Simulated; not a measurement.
**N_O in YScO3 (Pnma), charge 0**

Aim: the structure, spin and electronic states of N_O in YScO3 (Pnma) with charge 0. The model is a cell of 40 host atoms with 1 O taken out and 1 N put in.

Calculated with an electronic-structure code; plane-wave PAW DFT, PBEsol; relaxation and single points of a defect supercell.

### Step 1. The starting structure

The cell holds 40 atoms: 8 Y, 8 Sc, 1 N and 23 O. Its edges and angles: a = 9.539 Å, b = 7.833 Å, c = 9.708 Å, α = 64.9°, β = 48.0°, γ = 67.1°. It derives from YScO3 (space group Pnma). Nearest the centre at fractional (0.469, 0.162, 0.781): N17 at 0.00 Å, Sc16 at 2.11 Å, Sc9 at 2.11 Å, Y8 at 2.21 Å, Y4 at 2.30 Å, O21 at 2.87 Å, O19 at 2.87 Å, O25 at 2.90 Å.

Known beforehand: the electronic dielectric constant, (4.84, 4.59, 4.85), and the static one, (22.17, 34.23, 25.60), computed on the host (DFPT, PBEsol).

The cell's shortest repeat is 7.8 Å.

The run is spin-polarised, with the moment locked to 1 μB.

### Step 2. Relaxing the atoms, PBEsol

Random displacements of about 0.03 Å break the site symmetry at the start, so that the relaxation can reach a distorted minimum if there is one. Forces are taken at one point at (¼, ¼, ¼). The electron count is odd, so at least one spin is unpaired; this run locks the moment at 1 μB.

q0_M1.relax/input.yaml

```yaml
crystal:
  lattice:
    - [0.0, 7.86995406, 5.3903952]
    - [5.68347066, 0.0, 5.3903952]
    - [5.68347066, 7.86995406, 0.0]
  atoms:
    - { symbol: "Y", position: [0.39653497, 0.58299576, 0.35346503] }
    - { symbol: "Y", position: [0.89653497, 0.08299576, 0.85346503] }
    - { symbol: "Y", position: [0.08299576, 0.39653497, 0.16700424] }
    - { symbol: "Y", position: [0.58299576, 0.89653497, 0.66700424] }
    - { symbol: "Y", position: [0.41700424, 0.10346503, 0.33299576] }
    - { symbol: "Y", position: [0.91700424, 0.60346503, 0.83299576] }
    - { symbol: "Y", position: [0.10346503, 0.91700424, 0.14653497] }
    - { symbol: "Y", position: [0.60346503, 0.41700424, 0.64653497] }
    - { symbol: Sc, position: [0.25, 0.25, 0.75] }
    - { symbol: Sc, position: [0.75, 0.75, 0.25] }
    - { symbol: Sc, position: [0.0, 0.0, 0.5] }
    - { symbol: Sc, position: [0.5, 0.5, 0.0] }
    - { symbol: Sc, position: [0.25, 0.75, 0.75] }
    - { symbol: Sc, position: [0.75, 0.25, 0.25] }
    - { symbol: Sc, position: [0.0, 0.5, 0.5] }
    - { symbol: Sc, position: [0.5, 0.0, 0.0] }
    - { symbol: "N", position: [0.46864062, 0.16161532, 0.78135938] }
    - { symbol: O, position: [0.96864062, 0.66161532, 0.28135938] }
    - { symbol: O, position: [0.40867012, 0.78277039, 0.02294842] }
    - { symbol: O, position: [0.90867012, 0.28277039, 0.52294842] }
    - { symbol: O, position: [0.22705158, 0.96438892, 0.84132988] }
    - { symbol: O, position: [0.72705158, 0.46438892, 0.34132988] }
    - { symbol: O, position: [0.28277039, 0.40867012, 0.28561108] }
    - { symbol: O, position: [0.78277039, 0.90867012, 0.78561108] }
    - { symbol: O, position: [0.46438892, 0.22705158, 0.46722961] }
    - { symbol: O, position: [0.96438892, 0.72705158, 0.96722961] }
    - { symbol: O, position: [0.16161532, 0.96864062, 0.58838468] }
    - { symbol: O, position: [0.66161532, 0.46864062, 0.08838468] }
    - { symbol: O, position: [0.33838468, 0.53135938, 0.91161532] }
    - { symbol: O, position: [0.83838468, 0.03135938, 0.41161532] }
    - { symbol: O, position: [0.21722961, 0.09132988, 0.21438892] }
    - { symbol: O, position: [0.71722961, 0.59132988, 0.71438892] }
    - { symbol: O, position: [0.03561108, 0.27294842, 0.03277039] }
    - { symbol: O, position: [0.53561108, 0.77294842, 0.53277039] }
    - { symbol: O, position: [0.09132988, 0.71722961, 0.47705158] }
    - { symbol: O, position: [0.59132988, 0.21722961, 0.97705158] }
    - { symbol: O, position: [0.27294842, 0.53561108, 0.65867012] }
    - { symbol: O, position: [0.77294842, 0.03561108, 0.15867012] }
    - { symbol: O, position: [0.03135938, 0.33838468, 0.71864062] }
    - { symbol: O, position: [0.53135938, 0.83838468, 0.21864062] }
  host:
    repeats: [1, 1, 1]
    atoms:
      - { symbol: "Y", position: [0.39653497, 0.58299576, 0.35346503] }
      - { symbol: "Y", position: [0.89653497, 0.08299576, 0.85346503] }
      # ... 38 more atoms of the perfect host
basis:
  ecutwfc: 420
  xc_grid: 2
hamiltonian:
  xc: pbesol
  pseudopotentials: { kind: paw, paw: { folder: soft_1 }, xc_functional: pbe }
kpoints:
  mp_grid: { grid: [1, 1, 1], shift: [0.25, 0.25, 0.25] }
magnetization:
  spin_polarized: true
  initial_magnetization: 1
  spin_locking: { lock_magnetization: hard }
scf:
  occupations: { method: fixed }
  max_iter: 100
output:
  forces: true
  charged_corrections:
    epsilon: [4.84, 4.59, 4.85]
    static_epsilon: [22.17, 34.23, 25.6]
    defect_position: [0.468641, 0.161615, 0.781359]
relax:
  f_tol: 0.03
  max_steps: 80
  random_displacement: { amplitude: 0.03, seed: 1642 }
checkpoint:
  write: "../q0_M1.relax.run"
  compress: false
  write_wavefunctions: true
  write_every: 100000
```

The run is started by

```bash
> dft run input.yaml --threads 4 --pin off --max-ram 15073MiB --backend cpu --events-out ev --progress --plain --runs-dir out
```

Numbers of over 12 decimals in the logs are rounded to 6 here.

The program printed:

```text
[... repeated set-up lines and file paths are left out, and long positions are rounded to six places ...]
Engine: dft, aarch64-unknown-linux-gnu
Pseudopotentials: kind: paw
Pseudopotential: Y, paw, valence charge 11, recommended cutoff 420 eV (normal), soft_1/Y.paw
Pseudopotential: Sc, paw, valence charge 11, recommended cutoff 420 eV (normal), soft_1/Sc.paw
Pseudopotential: N, paw, valence charge 5, recommended cutoff 420 eV (normal), soft_1/N.paw
Pseudopotential: O, paw, valence charge 6, recommended cutoff 420 eV (normal), soft_1/O.paw
Functional definition: PBEsol
  exchange = pbesol_x
  correlation = pbesol_c
Crystal: 40 atoms, lattice volume = 482.210 Å³
Basis set: ecut = 420 eV, 9391 PW (Γ), exchange–correlation on 128×108×144 points (8 copies of the dense FFT grid, shifted against one another)
Bands: 200, of which v1, the nominal top of the filled ones, is band 160 counted from 1 (159 counted from 0)
Symmetry: 1 space group operations
k-points: 1
Non-local potential: Y, projectors of the file, l = 0: 3, l = 1: 2, l = 2: 2, l = 3: 1
Non-local potential: Sc, projectors of the file, l = 0: 3, l = 1: 2, l = 2: 3, l = 3: 1
Non-local potential: N, projectors of the file, l = 0: 2, l = 1: 2, l = 2: 1
Non-local potential: O, projectors of the file, l = 0: 2, l = 1: 2, l = 2: 1
PAW form: soft (Blöchl's): semilocal exchange-correlation on the pseudo side does not see the compensation charge
PAW frozen core: Y, regenerated for the run's functional, and the local potential with it (the file was generated under x = pbe(κ = 0.804, μ = 0.219515), c = pbe(β = 0.066725))
PAW frozen core: Sc, regenerated for the run's functional, and the local potential with it (the file was generated under x = pbe(κ = 0.804, μ = 0.219515), c = pbe(β = 0.066725))
PAW frozen core: N, regenerated for the run's functional, and the local potential with it (the file was generated under x = pbe(κ = 0.804, μ = 0.219515), c = pbe(β = 0.066725))
PAW frozen core: O, regenerated for the run's functional, and the local potential with it (the file was generated under x = pbe(κ = 0.804, μ = 0.219515), c = pbe(β = 0.066725))
PAW one-centre angular grid: Y, 590 points (default); XC on 64 Gauss nodes
PAW one-centre angular grid: Sc, 590 points (default); XC on 64 Gauss nodes
PAW one-centre angular grid: N, 110 points (default); XC on 64 Gauss nodes
PAW one-centre angular grid: O, 110 points (default); XC on 64 Gauss nodes
Initial density: superposition of atomic densities (chi_scale 0.1, normalization cell, long waves kept (reshape's long-wave potential 0.08 eV rms))
Starting moments: Σ|m| = 1 μB on 40 of 40 sites
Initial wavefunctions: pseudopotential atomic-orbital guess
Functional: x = pbesol(κ = 0.804, μ = 0.123457), c = pbesol(β = 0.046)
SCF iter   1: F=—  HF=-60613.100888 eV  |F-HF|=—  |Δ(HF+E_count)|=         —  Δρ=3.33e-2 (↑3.07e-2 ↓3.33e-2)  dr2=2.51e1  dr2_m=4.97e-2  M=1.000 μB ∫|m|=1.030 μB  β_m=0.30  ethr=3.10e-3  ⟨swp⟩=4.0  Hψ=1264  notcnv=0  defer=66
preconditioner: auto → Resta (q_TF=auto, 2.547 Å⁻¹)  ε∞=4.0  [insulator: Δε(μ)=0.136 eV  Ē_g=16.669 eV  n_scr=126 (ndim 8)  ℏωp=28.6 eV  f_vac=0.000  ε∞_Penn≈4.0]
spin=Collinear: Resta preconditioning applied to the charge; magnetization (m = ρ↑ − ρ↓) channel mixes plain (no charge-response kernel on spin).
SCF iter   2: F=—  HF=-60609.890890 eV  |F-HF|=—  |Δ(HF+E_count)|=    3.21e0  Δρ=2.20e-2 (↑1.76e-2 ↓2.20e-2)  dr2=5.62e0  dr2_m=2.80e-1  M=1.000 μB ∫|m|=1.071 μB  β_m=0.37  ethr=3.10e-3  ⟨swp⟩=2.5  Hψ=591  notcnv=0  defer=66
SCF iter   3: F=—  HF=-60609.743081 eV  |F-HF|=—  |Δ(HF+E_count)|=   1.48e-1  Δρ=1.42e-2 (↑1.19e-2 ↓1.42e-2)  dr2=2.46e0  dr2_m=1.35e-1  M=1.000 μB ∫|m|=1.068 μB  β_m=0.66  ethr=1.76e-3  ⟨swp⟩=2.0  Hψ=421  notcnv=0  defer=68
SCF iter   4: F=—  HF=-60609.863753 eV  |F-HF|=—  |Δ(HF+E_count)|=   1.21e-1  Δρ=4.09e-3 (↑3.79e-3 ↓4.09e-3)  dr2=2.22e-1  dr2_m=3.75e-3  M=1.000 μB ∫|m|=1.099 μB  β_m=0.62  ethr=7.70e-4  ⟨swp⟩=2.5  Hψ=698  notcnv=0  defer=69
SCF iter   5: F=—  HF=-60609.844228 eV  |F-HF|=—  |Δ(HF+E_count)|=   1.95e-2  Δρ=1.36e-3 (↑1.20e-3 ↓1.36e-3)  dr2=2.58e-2  dr2_m=9.65e-4  M=1.000 μB ∫|m|=1.103 μB  β_m=0.68  ethr=6.96e-5  ⟨swp⟩=2.0  Hψ=573  notcnv=0  defer=77
SCF iter   6: F=—  HF=-60609.850274 eV  |F-HF|=—  |Δ(HF+E_count)|=   6.05e-3  Δρ=4.15e-4 (↑4.15e-4 ↓3.93e-4)  dr2=2.61e-3  dr2_m=4.78e-5  M=1.000 μB ∫|m|=1.104 μB  β_m=0.72  ethr=8.09e-6  ⟨swp⟩=2.0  Hψ=523  notcnv=0  defer=77
SCF iter   7: F=—  HF=-60609.852095 eV  |F-HF|=—  |Δ(HF+E_count)|=   1.82e-3  Δρ=1.87e-4 (↑1.71e-4 ↓1.87e-4)  dr2=5.51e-4  dr2_m=5.04e-6  M=1.000 μB ∫|m|=1.104 μB  β_m=0.70  ethr=8.17e-7  ⟨swp⟩=2.0  Hψ=554  notcnv=0  defer=77
SCF iter   8: F=—  HF=-60609.852127 eV  |F-HF|=—  |Δ(HF+E_count)|=   3.27e-5  Δρ=8.42e-5 (↑7.66e-5 ↓8.42e-5)  dr2=9.02e-5  dr2_m=1.39e-6  M=1.000 μB ∫|m|=1.104 μB  β_m=0.71  ethr=1.73e-7  ⟨swp⟩=2.0  Hψ=527  notcnv=0  defer=77
SCF iter   9: F=-60609.852139 eV  HF=-60609.852140 eV  |F-HF|=1.00e-6  |Δ(HF+E_count)|=   1.27e-5  Δρ=2.48e-5 (↑2.22e-5 ↓2.48e-5)  dr2=8.62e-6  dr2_m=1.73e-7  M=1.000 μB ∫|m|=1.104 μB  ethr=7.05e-9  ⟨swp⟩=4.0  Hψ=1043  notcnv=0
SCF 1 converged in 9 iterations: F = -60609.852139 eV  dr2 = 8.62e-6
  greatest PAW one-centre occupation: 0.998 electrons in one spin orbital (limit 2), on the Sc atom at site 9 (counted from 0), in its partial waves of l = 0
relax step   1: F+E_penalty+E_count = -60609.85213891 eV  Δ(F+E_penalty+E_count) = +0.000e0 eV  max|allowed force component| = 9.905e-1 eV/Å  Δτ_max = 0.0000 Å  (9 SCF iters, dr2 threshold 2.25e-5 eV, accepted)
[... the SCF cycles and remarks between the steps are left out from here to the last step ...]
relax step   2: F+E_penalty+E_count = -60610.05993310 eV  Δ(F+E_penalty+E_count) = -2.078e-1 eV  max|allowed force component| = 6.906e-1 eV/Å  Δτ_max = 0.1243 Å  (7 SCF iters, dr2 threshold 6.13e-5 eV, accepted)
relax step   3: F+E_penalty+E_count = -60610.11761383 eV  Δ(F+E_penalty+E_count) = -5.768e-2 eV  max|allowed force component| = 6.379e-1 eV/Å  Δτ_max = 0.2000 Å  (8 SCF iters, dr2 threshold 2.98e-5 eV, accepted)
relax step   4: F+E_penalty+E_count = -60610.15374493 eV  Δ(F+E_penalty+E_count) = -3.613e-2 eV  max|allowed force component| = 2.949e-1 eV/Å  Δτ_max = 0.2000 Å  (7 SCF iters, dr2 threshold 1.00e-4 eV, accepted)
relax step   5: F+E_penalty+E_count = -60610.19737820 eV  Δ(F+E_penalty+E_count) = -4.363e-2 eV  max|allowed force component| = 1.341e-1 eV/Å  Δτ_max = 0.0423 Å  (6 SCF iters, dr2 threshold 1.86e-5 eV, accepted)
[...]
SCF iter   6: F=-60610.201366 eV  HF=-60610.201366 eV  |F-HF|=9.28e-9  |Δ(HF+E_count)|=   8.35e-9  Δρ=1.35e-6 (↑1.19e-6 ↓1.35e-6)  dr2=2.28e-8  dr2_m=1.69e-9  M=1.000 μB ∫|m|=1.104 μB  β_m=0.70  ethr=3.13e-11  ⟨swp⟩=4.0  Hψ=1038  notcnv=0
SCF iter   7: F=-60610.201366 eV  HF=-60610.201366 eV  |F-HF|=4.22e-10  |Δ(HF+E_count)|=  7.71e-10  Δρ=4.84e-7 (↑4.12e-7 ↓4.84e-7)  dr2=2.44e-9  dr2_m=2.67e-10  M=1.000 μB ∫|m|=1.104 μB  ethr=7.16e-12  ⟨swp⟩=1.0  Hψ=930  notcnv=0
SCF 7 converged in 7 iterations: F = -60610.201366 eV  dr2 = 2.44e-9
relax step   7: F+E_penalty+E_count = -60610.20136595 eV  Δ(F+E_penalty+E_count) = -5.219e-4 eV  max|allowed force component| = 1.363e-2 eV/Å  Δτ_max = 0.0047 Å  (7 SCF iters, accepted)
NSCF: frozen V_eff on 1 k-points
the band table was solved once a step of the walk had ended and its energy, with any forces and stress, was formed, with the checks that follow a solve (1819 applications of the Hamiltonian). They found nothing against the state; [...]
SCF converged after 7 iterations
Stability checked in part: among states of this total moment the steps that led to this state did not find it unstable. No probe was made; neither looks for a lower state of another moment (fixed_total_moment; see scf.lower_state_search)
Magnetization: 1.0000 μB (160.0000 up, 159.0000 down)
Absolute magnetization: 1.1071 μB (∫|ρ↑−ρ↓|, with the PAW one-centre terms)
Spin contamination: 0.0039 ħ² per cell (⟨S²⟩ above its minimum at these occupations)
Per-site moments (μB) at R_I (Å): [(-0.000106169, 0.908783), (-6.511991070637123e-5, 0.909049), (-0.000717564, 0.913428), [... 37 left out ...]
Free energy (F): -60610.201366 eV
Harris-Foulkes:  -60610.201366 eV  (|F-HF|=4.22e-10)
Internal energy: -60610.201366 eV  (E = F + TS)
E sigma→0 (E₀):  -60610.201366 eV
Fermi energy:    9.947035 (↑ 9.706467, ↓ 9.947035) eV
--- Per-component energies (eV) ---
  E_band       = -1502.303991
  E_kinetic    = 8229.914124
  E_local      = -16437.603488  (includes V_loc(G=0)·N_el)
  E_nonlocal   = 2584.277128
  E_hartree    = 5747.670138
  E_xc         = -3823.172958
  E_vxc        = -4694.240163  (∫ρ·V_xc dr)
  E_paw        = -33560.622076  (= ΣΔE_a)
  E_vpaw       = -2680.010820  (= ΣTr[D̂ρ^β])
  E_aug_tail   = 0.018909  (compensation charges beyond the density's cutoff)
  E_ewald      = -23353.745253
  E_core_change = 3.062109  (= ΣΔE_core)
  E_smearing   = -0.000000  (= −TS)
  E_closure    = 0.000000  (closes the sum)
  Σ components = -60610.201366   (vs F -60610.201366, Δ=0.00e0)
--- Forces (eV/Å), atoms counted from 1 ---
  atom   1  Y      0.00756171    -0.00206957     0.00944631
  atom   2  Y      0.00310384     0.00607902     0.01114215
  atom   3  Y     -0.01362578    -0.00204654     0.00144617
  atom   4  Y      0.00007421     0.00383283     0.00965701
  atom   5  Y      0.00264736     0.00345911    -0.00408831
  atom   6  Y      0.00006536    -0.00149879    -0.00265934
  atom   7  Y     -0.00521149     0.00008895     0.00416109
  atom   8  Y     -0.00245480    -0.00002089     0.00188202
  atom   9  Sc    -0.00764579    -0.00155980     0.01018548
  atom  10  Sc    -0.00561113    -0.00435474     0.00067291
  atom  11  Sc     0.01116537     0.00236123    -0.00751942
  atom  12  Sc     0.00541048     0.00654101    -0.00023076
  atom  13  Sc    -0.00078805    -0.00565023    -0.00754656
  atom  14  Sc     0.01094003     0.00552037    -0.00560998
  atom  15  Sc    -0.00605260     0.00590545     0.00402322
  atom  16  Sc    -0.00359678     0.00765679     0.01022426
  atom  17  N      0.00473948    -0.00037325     0.00362929
  atom  18  O      0.00708768     0.00032325    -0.00255257
  atom  19  O      0.00206688    -0.00385471    -0.01209050
  atom  20  O     -0.00080847     0.00539904     0.00482903
  atom  21  O      0.00586344     0.00145547    -0.00896748
  atom  22  O     -0.00146911    -0.00699667     0.00301659
  atom  23  O      0.00005882    -0.00428031    -0.00094489
  atom  24  O     -0.00407667    -0.00738821    -0.00345041
  atom  25  O     -0.00524487     0.00471454    -0.00293472
  atom  26  O      0.00228246     0.00117733    -0.00157337
  atom  27  O     -0.00245648     0.00081065    -0.00358471
  atom  28  O     -0.00319961    -0.00413717    -0.00506736
  atom  29  O      0.00505293     0.00092452     0.00131339
  atom  30  O     -0.01085871    -0.00186810     0.00497947
  atom  31  O      0.00018689    -0.00035180    -0.00475469
  atom  32  O     -0.00323806     0.00063672    -0.00139695
  atom  33  O      0.00378073    -0.00424423    -0.00712431
  atom  34  O     -0.00102062    -0.00153340     0.00309553
  atom  35  O      0.00204016    -0.00055209    -0.00115156
  atom  36  O     -0.00191120    -0.00518430     0.00045262
  atom  37  O      0.00100644     0.00428054     0.00164205
  atom  38  O      0.00100094    -0.00079037    -0.00079587
  atom  39  O      0.00278613    -0.00717453    -0.00178200
  atom  40  O      0.00036884     0.00476869     0.00001424
  max |Σ_I F_I| component: 2.00e-5 eV/Å
--- Band table (eV) ---
  k-point 0 ↑: bands = ["-37.0443", "-37.0422", "-37.0317", "-37.0291", [... 192 left out ...] "16.4512", "16.5386", "16.5657", "16.5991"]
  k-point 0 ↓: bands = ["-37.0428", "-37.0407", "-37.0314", "-37.0287", [... 192 left out ...] "16.4628", "16.5437", "16.5749", "16.6061"]
--- Relaxed structure (7 steps of the walk, 7 accepted, 0 SCFs on fresh bases) ---
  F+E_penalty+E_count = -60610.20136595 eV   max|allowed force component| = 1.363e-2 eV/Å
  atoms:
    - { symbol: Y, position: [0.395588, 0.583052, 0.352240] }
    - { symbol: Y, position: [0.897202, 0.081446, 0.854100] }
    - { symbol: Y, position: [0.084056, 0.395935, 0.165801] }
    - { symbol: Y, position: [0.577869, 0.893253, 0.672275] }
    - { symbol: Y, position: [0.419626, 0.101822, 0.333235] }
    - { symbol: Y, position: [0.916392, 0.604988, 0.830100] }
    - { symbol: Y, position: [0.104114, 0.919233, 0.145812] }
    - { symbol: Y, position: [0.607347, 0.424435, 0.642634] }
    - { symbol: Sc, position: [0.246650, 0.251416, 0.747020] }
    - { symbol: Sc, position: [0.752297, 0.749417, 0.248655] }
    - { symbol: Sc, position: [-0.000145, 0.000901, 0.499140] }
    - { symbol: Sc, position: [0.499947, 0.496628, 0.002135] }
    - { symbol: Sc, position: [0.247910, 0.748914, 0.749627] }
    - { symbol: Sc, position: [0.750612, 0.250162, 0.249999] }
    - { symbol: Sc, position: [0.001198, 0.500569, 0.497453] }
    - { symbol: Sc, position: [0.502247, -0.004670, 0.003807] }
    - { symbol: N, position: [0.463404, 0.165179, 0.786450] }
    - { symbol: O, position: [0.969580, 0.661249, 0.280201] }
    - { symbol: O, position: [0.407017, 0.777283, 0.029454] }
    - { symbol: O, position: [0.909947, 0.283490, 0.520865] }
    - { symbol: O, position: [0.222252, 0.963403, 0.842051] }
    - { symbol: O, position: [0.730745, 0.463799, 0.339364] }
    - { symbol: O, position: [0.283534, 0.404606, 0.287972] }
    - { symbol: O, position: [0.782188, 0.908652, 0.784830] }
    - { symbol: O, position: [0.464893, 0.227273, 0.466459] }
    - { symbol: O, position: [0.961880, 0.726933, 0.965909] }
    - { symbol: O, position: [0.160494, 0.969565, 0.587701] }
    - { symbol: O, position: [0.662282, 0.468109, 0.089161] }
    - { symbol: O, position: [0.339440, 0.531441, 0.910473] }
    - { symbol: O, position: [0.834411, 0.030581, 0.415434] }
    - { symbol: O, position: [0.216260, 0.092220, 0.211109] }
    - { symbol: O, position: [0.716447, 0.591509, 0.715398] }
    - { symbol: O, position: [0.039328, 0.269038, 0.033276] }
    - { symbol: O, position: [0.534898, 0.772253, 0.533802] }
    - { symbol: O, position: [0.090518, 0.718871, 0.474040] }
    - { symbol: O, position: [0.590655, 0.212103, 0.986481] }
    - { symbol: O, position: [0.262874, 0.539568, 0.659170] }
    - { symbol: O, position: [0.775071, 0.033900, 0.159424] }
    - { symbol: O, position: [0.027262, 0.339169, 0.718988] }
    - { symbol: O, position: [0.531067, 0.835173, 0.222802] }
```

The job ended after 62 s (4 threads of Arm Neoverse V2, shared host; peak memory 1.4 GiB).

Step by step:

| step | energy less that of the first step (eV) | largest force component (eV/Å) |
| --- | --- | --- |
| 1 | 0.0000 | 0.9906 |
| 2 | -0.2078 | 0.6906 |
| 3 | -0.2655 | 0.6379 |
| 4 | -0.3016 | 0.2949 |
| 5 | -0.3452 | 0.1341 |
| 6 | -0.3487 | 0.0384 |
| 7 | -0.3492 | 0.0136 |

The atoms that moved most (Å, from the sites as typed, ahead of the random displacement, the mean shift of all atoms taken out):

| atom | dx | dy | dz | length |
| --- | --- | --- | --- | --- |
| O37 | 0.026 | -0.074 | -0.028 | 0.083 |
| O36 | 0.025 | 0.070 | -0.026 | 0.079 |
| Y8 | 0.020 | 0.001 | 0.066 | 0.069 |
| O19 | 0.006 | 0.039 | -0.033 | 0.052 |
| Sc9 | -0.009 | -0.049 | -0.005 | 0.050 |
| N17 | 0.050 | 0.000 | -0.004 | 0.050 |
| Sc16 | -0.005 | 0.049 | -0.008 | 0.050 |
| Y4 | 0.012 | 0.002 | -0.040 | 0.042 |

Final coordinates:

```xyz
40
Lattice="0.0000 7.8700 5.3904 5.6835 0.0000 5.3904 5.6835 7.8700 0.0000" Properties=species:S:1:pos:R:3 pbc="T T T"
Y     5.3157    5.8854    5.2753
Y     5.3172   13.7827    5.2753
Y     3.1926    1.9664    2.5873
Y     8.8976    9.8386    7.9299
Y     2.4726    5.9250    2.8108
Y     8.1563   13.7448    8.2008
Y     6.0532    1.9669    5.5162
Y     6.0647    9.8373    5.5617
Sc    5.6746    7.8201    2.6848
Sc    5.6725    7.8774    8.0948
Sc    2.8420    3.9271    0.0041
Sc    2.8347    3.9514    5.3719
Sc    8.5169    7.8506    5.3733
Sc    2.8427    7.8748    5.3946
Sc    5.6722    3.9244    2.7047
Sc   -0.0049    3.9826    2.6821
N     5.4086    9.8363    3.3883
O     5.3507    9.8357    8.7908
O     4.5851    3.4350    6.3838
O     4.5715   11.2604    6.4331
O    10.2612    8.3760    6.3911
O     4.5648    8.4217    6.4391
O     3.9362    4.4977    3.7093
O     9.6249   12.3324    9.1143
O     3.9428    7.3297    3.7310
O     9.6212   15.1716    9.1034
O     8.8507    5.8883    6.0915
O     3.1672    5.9138    6.0933
O     8.1951    9.8368    4.6944
O     2.5349    9.8362    4.6626
O     1.7240    3.3634    1.6628
O     7.4278   11.2686    7.0504
O     1.7182    0.5714    1.6622
O     7.4229    8.4106    7.0461
O     6.7799    4.4430    4.3629
O     6.8121   12.4120    4.3272
O     6.8130    7.2564    4.3255
O     1.0988    7.3544    4.3607
O     6.0140    5.8730    1.9752
O     6.0130    5.9329    7.3646
```

The largest force component ends at 0.0136 eV/Å, within the tolerance of 0.03 eV/Å. The energy fell by 0.35 eV, counted from the randomly displaced start.

Neighbours of N17 at the end:

| atom | distance (Å) |
| --- | --- |
| Sc9 | 2.152 |
| Sc16 | 2.153 |
| Y8 | 2.270 |
| Y4 | 2.353 |
| O24 | 2.915 |
| O21 | 2.919 |
| O25 | 2.924 |
| O19 | 2.928 |
| O33 | 2.983 |
| O31 | 2.987 |

(Part 1 of 3 ends here.)

[Logs are printed without paths, hosts, clocks, repeated set-up lines and the standing remarks that a program may print on its own settings, such as how far it seeks lower states.]

[Hosts, paths, dates, database ids (printed as entryN), source tags and the programs' standing remarks are cut or masked in the printed files.]

[A defect's name tells the site on which it was built; relaxed atoms can leave that site.]

[For some hosts the program warned that the k-mesh of the response run may be too coarse for force constants and the static dielectric constant; such warnings are not shown here.]
